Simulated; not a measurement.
# In2S3 (R-3c): G0W0 under other settings

A base run on In2S3 (R-3c), then changed inputs.

Main program and level: unnamed code; G0W0 on LDA, plane waves, PAW; PAW set soft_1.

Most raw output is cut from this account.

## (1) The structure

It takes space group R-3c (No. 167, trigonal). The conventional cell has a = 6.561 Å, b = 6.561 Å, c = 17.570 Å, α = 90.00°, β = 90.00°, γ = 120.00°. In has 6 S at 2.55 to 2.69 Å nearest. S has 4 In at 2.55 to 2.69 Å nearest. Farther neighbours and most contacts between anions are not listed.

Geometry: measured cell, ions relaxed with LDA. The runs that relaxed it are not among those shown.

## (2) The base run: 2×2×2 mesh, 495 empty bands, screening to 100 eV, PAW set soft_1 files

G0W0 replaces the xc potential by the self-energy, built once from these orbitals. Only a window of levels is corrected, while the sums run over the empty bands that the input names. This step takes PAW set soft_1 files.

File input.yaml:

```yaml
crystal:
  lattice:
    - [3.2805, 1.8939975581, 5.8566666667]
    - [-3.2805, 1.8939975581, 5.8566666667]
    - [0.0, -3.7879951162, 5.8566666667]
  atoms:
    - { symbol: In, position: [0.3553784726, 0.3553784726, 0.3553784726] }
    - { symbol: In, position: [0.1446215274, 0.1446215274, 0.1446215274] }
    - { symbol: In, position: [0.6446215274, 0.6446215274, 0.6446215274] }
    - { symbol: In, position: [0.8553784726, 0.8553784726, 0.8553784726] }
    - { symbol: S, position: [0.5468948785, 0.9531051215, 0.25] }
    - { symbol: S, position: [0.25, 0.5468948785, 0.9531051215] }
    - { symbol: S, position: [0.9531051215, 0.25, 0.5468948785] }
    - { symbol: S, position: [0.4531051215, 0.0468948785, 0.75] }
    - { symbol: S, position: [0.75, 0.4531051215, 0.0468948785] }
    - { symbol: S, position: [0.0468948785, 0.75, 0.4531051215] }
kpoints:
  mp_grid: { grid: [2, 2, 2] }
hamiltonian:
  xc: lda
  pseudopotentials: { kind: paw, paw: { folder: soft_1 }, xc_functional: pbe }
scf:
  occupations: { method: fixed }
gw:
  n_empty_bands: 495
  ecut_chi: 100
  qp_bands: [v3, c3]
  qp_kpoints: band_edges
  screening: { model: contour_deformation }
```

Launch:

```
$ dft run input.yaml --threads 4 --pin off --max-ram 138240MiB --backend cuda --events-out ev --progress --plain --runs-dir out --devices 1 --max-vram 26GiB
```

Wall time 7.6 s (1 × NVIDIA H100 80GB HBM3 (shared by 3 runs) with 4 threads of AMD EPYC 7R13 (Zen 3), shared host); peak memory 1.5 GiB.

This step gave:

```yaml
bands_summed: 539
rpa_eps_infinity_on_this_mesh_eigenvalues: 30.47, 50.71, 50.71
plane_waves_in_the_screening_matrix: 495
q_points_in_the_mesh: 8
g0w0_gap_on_the_mesh: 1.189 eV
k_of_the_valence_top: 0, -0.5, -0.5
k_of_the_conduction_bottom: 0, 0, 0
starting_gap_on_the_mesh: 0.4844 eV
z_at_the_valence_top: 0.6968
z_at_the_conduction_bottom: 0.7364
least_direct_g0w0_gap_on_the_computed_points: 1.247 eV
```

The gap on the mesh goes from 0.48 eV to 1.19 eV, a correction of +0.70 eV. Between the two edge states, bare exchange in place of the xc potential would open the gap by 7.20 eV, and correlation takes back 6.49 eV.

## (3) Variant: potentials

Other atomic data (norm-conserving) test the pseudisation: the cutoff goes from 420 to 952.399 eV, with the same valence electrons.

This step: G0W0 on LDA, plane waves, norm-conserving pseudopotentials.

input.yaml, as its differences from that of step 2:

```diff
@@ -20,3 +20,3 @@
   xc: lda
-  pseudopotentials: { kind: paw, paw: { folder: soft_1 }, xc_functional: pbe }
+  pseudopotentials: { kind: nc }
 scf:
```

Run time: 18 s. Hardware: 1 × NVIDIA H100 80GB HBM3 (shared by 3 runs) with 4 threads; peak memory 2.2 GiB; 21 s of CPU time.

The G0W0 gap on the mesh is 1.234 eV.

Against the base:

```csv
setting,base,variant
files,PAW set soft_1,norm-conserving
```

```csv
quantity,variant,base
starting gap on the mesh,0.473,0.484
G0W0 gap on the mesh,1.234,1.189
least direct G0W0 gap on the computed points,1.290,1.247
Z at the valence top,0.696,0.697
Z at the conduction bottom,0.736,0.736
```

## (4) Variant: potentials

This step: G0W0 on LDA, plane waves, PAW.

input.yaml, as its differences from that of step 3:

```diff
@@ -20,3 +20,3 @@
   xc: lda
-  pseudopotentials: { kind: nc }
+  pseudopotentials: { kind: paw, source: dft }
 scf:
```

Run time: 12 s. Hardware: 1 × NVIDIA H100 80GB HBM3 (shared by 3 runs) with 4 threads; peak memory 1.9 GiB.

The G0W0 gap on the mesh is 1.172 eV.

Against the base:

```csv
setting,base,variant
files,PAW set soft_1,hard PAW
```

```csv
quantity,variant,base
starting gap on the mesh,0.486,0.484
G0W0 gap on the mesh,1.172,1.189
least direct G0W0 gap on the computed points,1.235,1.247
Z at the valence top,0.697,0.697
Z at the conduction bottom,0.736,0.736
```

## (5) Variant: frequency model

A plasmon pole stands in for the full frequency dependence of the screening; this run shows what that costs in accuracy.

This step: G0W0 on LDA, plane waves, PAW; PAW set soft_1.

input.yaml, as its differences from that of step 4:

```diff
@@ -20,3 +20,3 @@
   xc: lda
-  pseudopotentials: { kind: paw, source: dft }
+  pseudopotentials: { kind: paw, paw: { folder: soft_1 }, xc_functional: pbe }
 scf:
@@ -28,2 +28,2 @@
   qp_kpoints: band_edges
-  screening: { model: contour_deformation }
+  screening: { model: godby_needs }
```

Elapsed: 11 s, on 1 × NVIDIA H100 80GB HBM3 (shared by 3 runs) with 4 threads; peak memory 1.6 GiB; 16 s of CPU time.

The G0W0 gap on the mesh is 1.344 eV.

Against the base:

```csv
setting,base,variant
frequency model,contour deformation,plasmon pole
```

```csv
quantity,variant,base
starting gap on the mesh,0.484,0.484
G0W0 gap on the mesh,1.344,1.189
least direct G0W0 gap on the computed points,1.404,1.247
Z at the valence top,0.761,0.697
Z at the conduction bottom,0.790,0.736
```

## (6) Results

| Property | Result |
| --- | --- |
| base | 1.19 eV, 7.6 s |
| potentials | 1.23 eV, 18 s |
| potentials | 1.17 eV, 12 s |
| frequency model | 1.34 eV, 11 s |

In words: Potentials: the gap moves by +0.05 eV and the time by a factor of 2.3 (the plane-wave cutoff goes from 420 to 952.399 eV). Potentials: the gap moves by −0.02 eV (the plane-wave cutoff goes from 420 to 710 eV). Frequency model: the gap moves by +0.16 eV. All runs here use a coarse mesh and modest cutoffs; they test settings and are not final values. The 2×2×2 mesh is coarse for this cell (its supercell is 14 Å along the shortest edge). The RPA ε∞ on it, from the LDA start, is 30.47 and 50.71; such meshes misread the long-range screening, most where the gap is narrow. The RPA ε∞ on this mesh reaches over 25; with a narrow direct gap a coarse mesh can overstate it, and the correction is then too small. The many-body steps are scalar-relativistic: spin-orbit coupling is not in them.

[Paths, hosts, dates, memory and timing lines, banners, echoed tables and standing remarks are left out of the program output.]

[Logs are printed without paths, hosts, clocks, repeated set-up lines and the standing remarks that a program may print on its own settings, such as how far it seeks lower states.]

[Runs of the session that timed out or met a known fault of the program may be left out.]

[Cells called generated may have been cut or substituted from an entry of the Crystallography Open Database or the Materials Project.]

[Hosts, paths, dates, database ids (printed as entryN), source tags and the programs' standing remarks are cut or masked in the printed files.]
